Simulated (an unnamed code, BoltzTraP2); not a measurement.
# Carriers in SrC2

Wanted: the gap, valleys, effective masses and constant-relaxation-time transport of SrC2.

Main program and level: unnamed code; DFT PBEsol, scalar-relativistic, plane waves, PAW.

**1. The structure**

Symmetry: I4/mmm, No. 139, tetragonal system. Conventional cell: a = 4.114 Å, b = 4.114 Å, c = 6.766 Å, α = 90.00°, β = 90.00°, γ = 90.00°. Sr has 10 C at 2.79 to 2.97 Å nearest. C has 1 C at 1.19 Å and 5 Sr at 2.79 to 2.97 Å nearest. Farther neighbours are not listed.

**2. A first look on a coarse mesh**

A coarse mesh with broad smearing shows cheaply whether there is a gap and how far the cell is from rest. The later settings follow from it.

The input, input.yaml:

```yaml
crystal:
  lattice:
    - [-2.05715, 2.05715, 3.383]
    - [2.05715, -2.05715, 3.383]
    - [2.05715, 2.05715, -3.383]
  atoms:
    - { symbol: Sr, position: [0.0, 0.0, 0.0] }
    - { symbol: C, position: [0.412, 0.412, 0.0] }
    - { symbol: C, position: [0.588, 0.588, 0.0] }
kpoints:
  mp_grid: { grid: [6, 6, 6] }
hamiltonian:
  xc: pbesol
scf:
  occupations: { method: gaussian, width: 0.05 }
output:
  forces: true
  stress: true
  eigenvalues: true
```

On the command line:

```bash
> dft run input.yaml --threads 2 --pin off --max-ram 5120MiB --backend cpu --events-out ev --progress --plain --runs-dir out
```

Numbers of over 12 decimals in the logs are rounded to 6 here.

Output:

```text
Engine: dft, x86_64-unknown-linux-gnu
Pseudopotentials: kind: paw
Pseudopotential: Sr, paw, valence charge 10, recommended cutoff 420 eV (normal), Sr.paw
Pseudopotential: C, paw, valence charge 4, recommended cutoff 420 eV (normal), C.paw
Functional definition: PBEsol
  exchange = pbesol_x
  correlation = pbesol_c
Crystal: 3 atoms, lattice volume = 57.266 Å³
Basis set: ecut = 420 eV, 1143 PW (Γ), exchange–correlation on 60×60×60 points (8 copies of the dense FFT grid, shifted against one another)
Bands: 13, of which v1, the nominal top of the filled ones, is band 9 counted from 1 (8 counted from 0)
Symmetry: 16 space group operations
Space group: I4/mmm (ITA 139), of the structure as read, at distance tolerance 3.9e-5 Å
k-points: 30 of 216
Non-local potential: Sr, projectors of the file, l = 0: 3, l = 1: 2, l = 2: 2
Non-local potential: C, projectors of the file, l = 0: 2, l = 1: 2, l = 2: 1
PAW form: soft (Blöchl's): semilocal exchange-correlation on the pseudo side does not see the compensation charge
PAW frozen core: Sr, regenerated for the run's functional, and the local potential with it (the file was generated under x = pbe(κ = 0.804, μ = 0.219515), c = pbe(β = 0.066725))
PAW frozen core: C, regenerated for the run's functional, and the local potential with it (the file was generated under x = pbe(κ = 0.804, μ = 0.219515), c = pbe(β = 0.066725))
PAW one-centre angular grid: Sr, 110 points (default); XC on 64 Gauss nodes
PAW one-centre angular grid: C, 110 points (default); XC on 64 Gauss nodes
Initial density: superposition of atomic densities (neutral atoms: chi_scale 0, normalization atom), corrected by the library's trained network
Initial wavefunctions: pseudopotential atomic-orbital guess
Functional: x = pbesol(κ = 0.804, μ = 0.123457), c = pbesol(β = 0.046)
SCF iter   1: F=—  HF=-3985.088225 eV  |F-HF|=—  |Δ(HF+E_count)|=         —  Δρ=5.49e-3  dr2=2.16e-2  ethr=1.77e-3  ⟨swp⟩=7.0  Hψ=2777  notcnv=0
preconditioner: auto → none  [insulator: Δε(μ)=1.708 eV  Ē_g=13.894 eV  σ=0.050 eV  W_gap=1.00  n_scr=14 (ndim 8)  ℏωp=19.6 eV  f_vac=0.000  D(μ)=0.00/eV (n_scr^D=0)  ε∞_Penn≈3.0]
SCF iter   2: F=—  HF=-3985.083507 eV  |F-HF|=—  |Δ(HF+E_count)|=   4.72e-3  Δρ=1.40e-3  dr2=7.64e-4  ethr=1.20e-4  ⟨swp⟩=2.0  Hψ=862  notcnv=0
SCF iter   3: F=—  HF=-3985.083844 eV  |F-HF|=—  |Δ(HF+E_count)|=   3.37e-4  Δρ=6.08e-4  dr2=1.31e-4  ethr=4.24e-6  ⟨swp⟩=2.6  Hψ=635  notcnv=0
SCF iter   4: F=—  HF=-3985.084005 eV  |F-HF|=—  |Δ(HF+E_count)|=   1.62e-4  Δρ=2.59e-4  dr2=2.10e-5  ethr=7.29e-7  ⟨swp⟩=2.3  Hψ=510  notcnv=0
SCF iter   5: F=—  HF=-3985.084037 eV  |F-HF|=—  |Δ(HF+E_count)|=   3.22e-5  Δρ=6.39e-5  dr2=1.23e-6  ethr=1.17e-7  ⟨swp⟩=2.5  Hψ=536  notcnv=0
SCF iter   6: F=—  HF=-3985.084040 eV  |F-HF|=—  |Δ(HF+E_count)|=   2.31e-6  Δρ=1.55e-5  dr2=1.67e-7  ethr=6.84e-9  ⟨swp⟩=2.5  Hψ=613  notcnv=0
SCF iter   7: F=-3985.084040 eV  HF=-3985.084040 eV  |F-HF|=1.04e-10  |Δ(HF+E_count)|=   2.01e-8  Δρ=8.80e-7  dr2=2.46e-10  ethr=5.56e-10  ⟨swp⟩=6.1  Hψ=1709  notcnv=0
SCF 1 converged in 7 iterations: F = -3985.084040 eV  dr2 = 2.46e-10
  greatest PAW one-centre occupation: 0.987 electrons in one spin orbital (limit 2), on the Sr atom at site 0 (counted from 0), in its partial waves of l = 0
SCF converged after 7 iterations
Free energy (F): -3985.084040 eV
Harris-Foulkes:  -3985.084040 eV  (|F-HF|=1.04e-10)
Internal energy: -3985.084040 eV  (E = F + TS)
E sigma→0 (E₀):  -3985.084040 eV
Fermi energy:    5.453261 eV
--- Per-component energies (eV) ---
  E_band       = -114.426593
  E_kinetic    = 420.621150
  E_local      = -924.037933  (includes V_loc(G=0)·N_el)
  E_nonlocal   = 261.154921
  E_hartree    = 230.461540
  E_xc         = -265.668154
  E_vxc        = -278.125613  (∫ρ·V_xc dr)
  E_paw        = -2834.997732  (= ΣΔE_a)
  E_vpaw       = -54.962257  (= ΣTr[D̂ρ^β])
  E_aug_tail   = 0.000013  (compensation charges beyond the density's cutoff)
  E_ewald      = -872.794393
  E_core_change = 0.176548  (= ΣΔE_core)
  E_smearing   = -0.000000  (= −TS)
  E_closure    = 0.000000  (closes the sum)
  Σ components = -3985.084040   (vs F -3985.084040, Δ=0.00e0)
--- Forces (eV/Å), atoms counted from 1 ---
  atom   1  Sr     0.00000000    -0.00000000    -0.00000000
  atom   2  C      0.00000000     0.00000000    -6.61899711
  atom   3  C     -0.00000000     0.00000000     6.61899711
  max |Σ_I F_I| component: 3.55e-15 eV/Å
--- Stress (GPa, compression-positive) ---
       -2.187716      -0.000000       0.000000
       -0.000000      -2.187716      -0.000000
        0.000000      -0.000000      19.416270
  P = ⅓ Tr σ = 5.0136 GPa (50.136 kbar)
--- Band table (eV; the first three rows and the last of 30) ---
  k-point 0: bands = [... 5 lower, 2.4014, 2.5700, 3.4681, 3.4681, 8.3212, 8.3212, 9.1330, 9.9085]
  k-point 1: bands = [... 5 lower, 2.1747, 2.3864, 3.3377, 3.3378, 7.6563, 9.3357, 10.0461, 10.5861]
  k-point 2: bands = [... 5 lower, 2.1588, 2.1743, 3.1959, 3.6155, 6.7265, 11.3958, 11.4689, 12.0755]
  k-point 29: bands = [... 5 lower, 1.2217, 3.1406, 3.1406, 4.5435, 7.8696, 10.5083, 11.8878, 11.9972]
```

Run time: 0.71 s. Hardware: 2 threads of AMD EPYC 7R43, shared host; peak memory 0.35 GiB.

Numbers from this step:

* free energy: -3985.0840 eV
* pressure: 5.014 GPa
* energy per atom: -1328.3613 eV
* volume per atom: 19.09 Å³
* VBM k: -0.5, -0.5, -0.5
* CBM k: 0, 0, -0.5
* gap on the ground-state mesh: 1.820 eV
* direct gap on the ground-state mesh: 2.554 eV

Force by atom:

```
atom  x (eV/Å)  y (eV/Å)  z (eV/Å)  size
 Sr1      0.00      0.00      0.00  0.00
  C2      0.00      0.00     -6.62  6.62
  C3      0.00      0.00      6.62  6.62
```

The cell starts compressed (5.0 GPa), and the mesh shows a gap of 1.82 eV.

**3. Run at the given cell**

The cell keeps its given size, so that the results do not carry the functional's error in volume. The ions relax in it.

input.yaml, the sections that differ from step 2:

```yaml
kpoints:
  mp_grid: { grid: [10, 10, 10] }
scf:
  occupations: { method: gaussian, width: 0.02 }
output:
  forces: true
  stress: true
  eigenvalues: true
  populations: true
relax:
  adjacent_minimum: "off"
  f_tol: 0.001
  max_steps: 60
# crystal, hamiltonian: as in step 2
```

Output:

```text
Warning: output.stress: scf.convergence.dr2_threshold = 1e-9 eV (the default of a walk held to its f_tol) is looser than the 3e-10 eV advised for a printed stress (1e-10 eV for each atom of the cell: 3). What an SCF threshold leaves in a stress goes as its square root, and in the free energy as the threshold itself, and one threshold admits the most on a small cell: [figures from the program's tests cut] Every solve  [...]
[...]
Crystal: 3 atoms, lattice volume = 57.266 Å³
Basis set: ecut = 420 eV, 1143 PW (Γ), exchange–correlation on 60×60×60 points (8 copies of the dense FFT grid, shifted against one another)
Bands: 13, of which v1, the nominal top of the filled ones, is band 9 counted from 1 (8 counted from 0)
Symmetry: 16 space group operations
[...]
k-points: 102 of 1000
[...]
SCF iter   1: F=—  HF=-3985.088610 eV  |F-HF|=—  |Δ(HF+E_count)|=         —  Δρ=5.53e-3  dr2=2.19e-2  ethr=1.77e-3  ⟨swp⟩=7.9  Hψ=9938  notcnv=0
[...]
SCF iter   6: F=-3985.084006 eV  HF=-3985.084006 eV  |F-HF|=3.38e-8  |Δ(HF+E_count)|=   1.94e-6  Δρ=1.16e-5  dr2=8.61e-8  ethr=5.56e-10  ⟨swp⟩=7.6  Hψ=7530  notcnv=0
SCF 1 converged in 6 iterations: F = -3985.084006 eV  dr2 = 8.61e-8
[...]
relax step   1: F+E_penalty+E_count = -3985.08400573 eV  Δ(F+E_penalty+E_count) = +0.000e0 eV  max|allowed force component| = 6.619e0 eV/Å  Δτ_max = 0.0000 Å  (6 SCF iters, dr2 threshold 1.00e-7 eV, accepted)
[...]
iter 1 solved again at ethr=6.92e-4 eV; its pass at ethr=3.10e-3 eV (dr2=1.25e-1 eV) is discarded
[...]
SCF iter   6: F=-3985.298545 eV  HF=-3985.298545 eV  |F-HF|=1.31e-9  |Δ(HF+E_count)|=   1.02e-7  Δρ=1.92e-6  dr2=1.11e-9  ethr=2.53e-10  ⟨swp⟩=2.5  Hψ=4999  notcnv=0
the search or the solves at the SCF's close seem to have found levels that the self-consistency loop had missed (the run counts 1). By its estimate they hold under 1e-12 electrons; where the run keeps them, the occupations were computed again with them
SCF 2 converged in 6 iterations: F = -3985.298545 eV  dr2 = 1.11e-9
relax step   2: F+E_penalty+E_count = -3985.29854451 eV  Δ(F+E_penalty+E_count) = -2.145e-1 eV  max|allowed force component| = 6.468e-1 eV/Å  Δτ_max = 0.0310 Å  (6 SCF iters, dr2 threshold 1.00e-4 eV, accepted)
SCF iter   1: F=—  HF=-3985.301633 eV  |F-HF|=—  |Δ(HF+E_count)|=         —  Δρ=1.55e-3  dr2=1.46e-3  ethr=9.28e-5  ⟨swp⟩=2.8  Hψ=3752  notcnv=0
[...]
SCF iter   6: F=-3985.301161 eV  HF=-3985.301161 eV  |F-HF|=3.64e-11  |Δ(HF+E_count)|=  9.42e-10  Δρ=4.01e-7  dr2=4.31e-11  ethr=1.37e-11  ⟨swp⟩=1.0  Hψ=3948  notcnv=0
SCF 3 converged in 6 iterations: F = -3985.301161 eV  dr2 = 4.31e-11
relax step   3: F+E_penalty+E_count = -3985.30116055 eV  Δ(F+E_penalty+E_count) = -2.616e-3 eV  max|allowed force component| = 7.714e-2 eV/Å  Δτ_max = 0.0036 Å  (6 SCF iters, dr2 threshold 2.61e-5 eV, accepted)
[...]
relax step   4: F+E_penalty+E_count = -3985.30119413 eV  Δ(F+E_penalty+E_count) = -3.358e-5 eV  max|allowed force component| = 2.838e-2 eV/Å  Δτ_max = 0.0007 Å  (6 SCF iters, dr2 threshold 3.72e-7 eV, accepted)
[...]
relax step   5: F+E_penalty+E_count = -3985.30119942 eV  Δ(F+E_penalty+E_count) = -5.288e-6 eV  max|allowed force component| = 3.143e-5 eV/Å  Δτ_max = 0.0002 Å  (6 SCF iters, dr2 threshold 5.03e-8 eV, accepted)
[...]
SCF iter   6: F=-3985.301199 eV  HF=-3985.301199 eV  |F-HF|=0.00e0  |Δ(HF+E_count)|=  4.55e-13  Δρ=1.55e-9  dr2=3.46e-16  ethr=1.00e-12  ⟨swp⟩=1.4  Hψ=3114  notcnv=0
SCF 6 converged in 6 iterations: F = -3985.301199 eV  dr2 = 3.46e-16
relax step   6: F+E_penalty+E_count = -3985.30119942 eV  Δ(F+E_penalty+E_count) = +0.000e0 eV  max|allowed force component| = 3.072e-5 eV/Å  Δτ_max = 0.0000 Å  (6 SCF iters, accepted)
SCF converged after 6 iterations
Free energy (F): -3985.301199 eV
[...]
Internal energy: -3985.301199 eV  (E = F + TS)
E sigma→0 (E₀):  -3985.301199 eV
Fermi energy:    5.392389 eV
[...]
--- Forces (eV/Å), atoms counted from 1 ---
  atom   1  Sr    -0.00000000    -0.00000000    -0.00000000
  atom   2  C      0.00000000    -0.00000000     0.00003072
  atom   3  C     -0.00000000    -0.00000000    -0.00003072
  max |Σ_I F_I| component: 5.55e-17 eV/Å
--- Stress (GPa, compression-positive) ---
       -1.787345      -0.000000       0.000000
       -0.000000      -1.787345      -0.000000
        0.000000      -0.000000      -1.065399
  P = ⅓ Tr σ = -1.5467 GPa (-15.467 kbar)
--- Band table (eV; the first three rows and the last of 102) ---
  k-point 0: bands = [... 5 lower, 2.2917, 2.4390, 3.7731, 3.7731, 8.0507, 8.0507, 9.1918, 9.8623]
  k-point 1: bands = [... 5 lower, 2.2151, 2.3927, 3.6000, 3.7129, 7.7868, 8.4211, 9.5432, 10.2090]
  k-point 2: bands = [... 5 lower, 2.0576, 2.2500, 3.4793, 3.5931, 7.2202, 9.4092, 10.4826, 10.7682]
  k-point 101: bands = [... 5 lower, 0.9697, 3.3936, 3.3936, 4.5826, 7.9084, 10.4911, 11.5142, 11.5142]
--- Relaxed structure (6 steps of the walk, 6 accepted, 0 SCFs on fresh bases) ---
  F+E_penalty+E_count = -3985.30119942 eV   max|allowed force component| = 3.072e-5 eV/Å
  atoms:
    - { symbol: Sr, position: [-1.4955986220117487e-19, -1.4955986220115366e-19, 0] }
    - { symbol: C, position: [0.406802, 0.406802, 0] }
    - { symbol: C, position: [0.593198, 0.593198, 0] }
--- Löwdin populations: 3 sites ---
  site symbol       q [e]
     0     Sr      8.3970
     1      C      4.6951
     2      C      4.6951
  spilling = 0.011824 (of n_electrons = 18.000000)
```

It took 9 s on 2 threads; peak memory 0.44 GiB.

Relaxation path:

```
step  energy less that of the first step (eV)  largest force component (eV/Å)
   1                                   0.0000                          6.6194
   2                                  -0.2145                          0.6468
   3                                  -0.2172                          0.0771
   4                                  -0.2172                          0.0284
   5                                  -0.2172                          0.0000
   6                                  -0.2172                          0.0000
```

The run keeps the 16 symmetry operations that it works with, so distortions that break them were not tested.

The atoms that moved most (Å):

```
atom     dx     dy      dz  length
  C3  0.000  0.000   0.035   0.035
  C2  0.000  0.000  -0.035   0.035
```

The relaxed structure:

```xyz
3
Lattice="-2.0572 2.0572 3.3830 2.0572 -2.0572 3.3830 2.0572 2.0572 -3.3830" Properties=species:S:1:pos:R:3 pbc="T T T"
Sr    0.0000    0.0000    0.0000
C     0.0000    0.0000    2.7524
C     0.0000    0.0000    4.0136
```

Numbers from this step:

| Property | Result |
| --- | --- |
| free energy | -3985.3012 eV |
| pressure | -1.547 GPa |
| energy per atom | -1328.4337 eV |
| VBM k | 0.4, 0.4, -0.4 |
| gap on the ground-state mesh | 1.548 eV |
| direct gap on the ground-state mesh | 2.364 eV |

The relaxation ends 72 meV an atom lower, with a largest force component of 3.1e-5 eV/Å.

**4. Band mesh and path**

A mesh of 16×16×16 points at fixed density shows where the extrema lie and feeds the interpolation.

The input, input.yaml:

```yaml
crystal:
  lattice:
    - [-2.05715, 2.05715, 3.383]
    - [2.05715, -2.05715, 3.383]
    - [2.05715, 2.05715, -3.383]
  atoms:
    - { symbol: Sr, position: [0.0, 0.0, 0.0] }
    - { symbol: C, position: [0.4068024985, 0.4068024985, 0.0] }
    - { symbol: C, position: [0.5931975015, 0.5931975015, 0.0] }
kpoints:
  mp_grid: { grid: [10, 10, 10] }
  band_path:
    path:
      - [[0.0, 0.0, 0.0], [0.0, 0.0, 0.5], [0.25, 0.25, 0.25], [0.0, 0.5, 0.0], [0.0, 0.0, 0.0], [0.5, 0.5, -0.5], [0.3424417, 0.6575583, -0.3424417]]
      - [[-0.3424417, 0.3424417, 0.3424417], [0.0, 0.0, 0.0]]
      - [[0.0, 0.0, 0.5], [-0.1848834, 0.1848834, 0.5]]
      - [[0.5, 0.5, -0.1848834], [0.5, 0.5, -0.5]]
    npoints: 8
hamiltonian:
  xc: pbesol
scf:
  occupations: { method: gaussian, width: 0.01 }
  n_extra_bands: 9
output:
  eigenvalues: true
  boltztrap: { nscf_kmesh: [16, 16, 16] }
checkpoint:
  read: start.run
  write: ck
  compress: false
  write_wavefunctions: false
  write_every: 100000
```

Output:

```text
Warning: checkpoint.read: basis.xc_grid differs: saved 2, current 1 (points along each axis for each point of the dense box; where the key is left out runs that use forces, runs that use the stress, dielectric runs by a finite field, finite-displacement phonons, runs of phonons.displacement_patterns under a GGA or a meta-GGA, phonons by method: dfpt, dielectric runs by the response, runs on support functions, runs on [...]
[...]
Crystal: 3 atoms, lattice volume = 57.266 Å³
Basis set: ecut = 420 eV, 1143 PW (Γ)
Bands: 18, of which v1, the nominal top of the filled ones, is band 9 counted from 1 (8 counted from 0)
Symmetry: 16 space group operations
[...]
k-points: 102 of 1000
[...]
SCF iter   1: F=—  HF=-3985.301197 eV  |F-HF|=—  |Δ(HF+E_count)|=         —  Δρ=8.90e-6  dr2=2.25e-8  ethr=4.97e-6  ⟨swp⟩=3.4  Hψ=17860  notcnv=0
eigensolver tolerance schedule: the retry pair's looser diagonalisation over-reported the residual by 39675.96 of it (diagonalisation noise at an unbounded share of the residual, at the tolerance the schedule requests for it); recorded, not acted on — ethr = c·dr2/N_el stays at c = 1.0e-1
[...]
SCF iter   2: F=—  HF=-3985.301200 eV  |F-HF|=—  |Δ(HF+E_count)|=   3.65e-6  Δρ=5.19e-6  dr2=7.90e-9  ethr=1.25e-10  ⟨swp⟩=4.9  Hψ=4540  notcnv=0
[...]
SCF iter   6: F=-3985.301200 eV  HF=-3985.301200 eV  |F-HF|=8.87e-11  |Δ(HF+E_count)|=  5.82e-11  Δρ=7.98e-7  dr2=1.77e-10  ethr=2.07e-12  ⟨swp⟩=1.1  Hψ=4109  notcnv=0
SCF 1 converged in 6 iterations: F = -3985.301200 eV  dr2 = 1.77e-10
[...]
NSCF: frozen V_eff on 76 k-points
[...]
SCF converged after 6 iterations
Free energy (F): -3985.301200 eV
[...]
Internal energy: -3985.301200 eV  (E = F + TS)
E sigma→0 (E₀):  -3985.301200 eV
Fermi energy:    5.392399 eV
[...]
--- Band table (eV; the first three rows and the last of 102) ---
  k-point 0: bands = [... 5 lower, 2.2917, 2.4390, 3.7731, 3.7731, 8.0507, 8.0507, 9.1918, 9.8623, ... 5 higher]
  k-point 1: bands = [... 5 lower, 2.2151, 2.3927, 3.6000, 3.7129, 7.7868, 8.4211, 9.5432, 10.2090, ... 5 higher]
  k-point 2: bands = [... 5 lower, 2.0576, 2.2500, 3.4793, 3.5931, 7.2203, 9.4092, 10.4826, 10.7682, ... 5 higher]
  k-point 101: bands = [... 5 lower, 0.9697, 3.3936, 3.3936, 4.5827, 7.9084, 10.4911, 11.5142, 11.5142, ... 5 higher]
```

Run time: 6.1 s. Hardware: 2 threads; peak memory 0.46 GiB; 12 s of CPU time.

The electronic bands at the labelled points (eV, zero at the Fermi level of the run; v1 is the highest filled band, c1 the lowest empty one):

```
     point     v4     v3     v2     v1    c1    c2    c3    c4
         Γ  -3.10  -2.95  -1.62  -1.62  2.66  2.66  3.80  4.47
   halfway  -3.41  -3.18  -1.87  -1.85  1.54  4.64  5.65  5.70
         X  -3.55  -2.67  -1.94  -1.59  0.77  5.31  6.57  7.72
   halfway  -3.82  -2.61  -2.12  -1.21  1.31  4.23  6.69  7.66
         P  -4.04  -2.42  -2.42  -0.88  2.60  2.60  6.88  7.56
   halfway  -4.30  -2.66  -2.42  -0.99  3.16  3.37  6.68  7.30
         N  -4.54  -2.91  -2.41  -1.10  4.00  5.06  5.61  6.24
   halfway  -4.07  -2.54  -2.05  -1.57  3.02  3.48  4.65  5.73
         Γ  -3.10  -2.95  -1.62  -1.62  2.66  2.66  3.80  4.47
   halfway  -4.46  -1.86  -1.86  -1.04  3.05  4.15  4.15  4.97
         M  -4.42  -2.00  -2.00  -0.81  2.52  5.10  6.12  6.12
   halfway  -4.37  -2.34  -2.11  -0.89  3.01  5.65  5.66  6.07
         S  -4.21  -2.95  -2.31  -1.11  4.26  4.54  5.49  6.93
jump to S0  -4.21  -2.95  -2.31  -1.11  4.26  4.54  5.49  6.93
   halfway  -3.54  -3.27  -2.19  -1.74  2.80  3.47  5.54  6.26
         Γ  -3.10  -2.95  -1.62  -1.62  2.66  2.66  3.80  4.47
 jump to X  -3.55  -2.67  -1.94  -1.59  0.77  5.31  6.57  7.72
   halfway  -3.68  -2.65  -2.21  -1.45  1.17  5.37  6.79  6.94
         R  -3.95  -2.57  -2.56  -1.26  2.21  5.55  5.63  6.65
 jump to G  -3.95  -2.57  -2.56  -1.26  2.21  5.55  5.63  6.65
   halfway  -4.31  -2.47  -2.24  -0.95  3.48  4.75  5.84  5.95
         M  -4.42  -2.00  -2.00  -0.81  2.52  5.10  6.12  6.12
```

The electronic bands as a text plot (rows in eV, shown from -4.5 to 4.5 only; labels by their first letter):

```
    4.3 |+ +              +   + +  +   +       + +   + +
    3.9 |++ +       +    + +++   ++++           + +   ++     +
    3.5 |                ++   ++     ++       +  + +        + +
    3.2 |  +         +  +      ++    +++     +    + +
    2.8 |++           +++       +++++   ++  +      +++++       +
    2.4 | ++         +                    ++                    +
    2.0 |   +                                              +
    1.7 |    +      +                                     +
    1.3 |     +                                          +
    0.9 |      +++++                                    +
    0.5 |
    0.2 |
   -0.2 |
   -0.6 |                                *
   -1.0 |           **********         ** ******            *****
   -1.4 |          *          *       *         **       ***
   -1.7 |**********            *********          *******
   -2.1 |   *  ******          *        *******    **   **    ***
   -2.5 |          ***************  *        ******      ******
   -2.9 |***   ****      ******   **           *     ****
   -3.2 |******                   **            ********
   -3.6 |     ******             *  *             **    **
   -4.0 |           ****       **    *          **        ***
   -4.4 |               *******       **********             ****
         Γ       X   P      N      Γ       M  S|S      Γ|XR|G   M
```

On this path the gap is indirect, 1.54 eV, with the valence top between Γ and M and the conduction bottom at X. The least direct gap is 2.36 eV.

(Part 1 of 4 ends here.)

[Launcher and loader lines and one remark on files are left out of these logs.]

[Logs are printed without paths, hosts, clocks, repeated set-up lines and the standing remarks that a program may print on its own settings, such as how far it seeks lower states.]

[Hosts, paths, dates, database ids (printed as entryN), source tags and the programs' standing remarks are cut or masked in the printed files.]
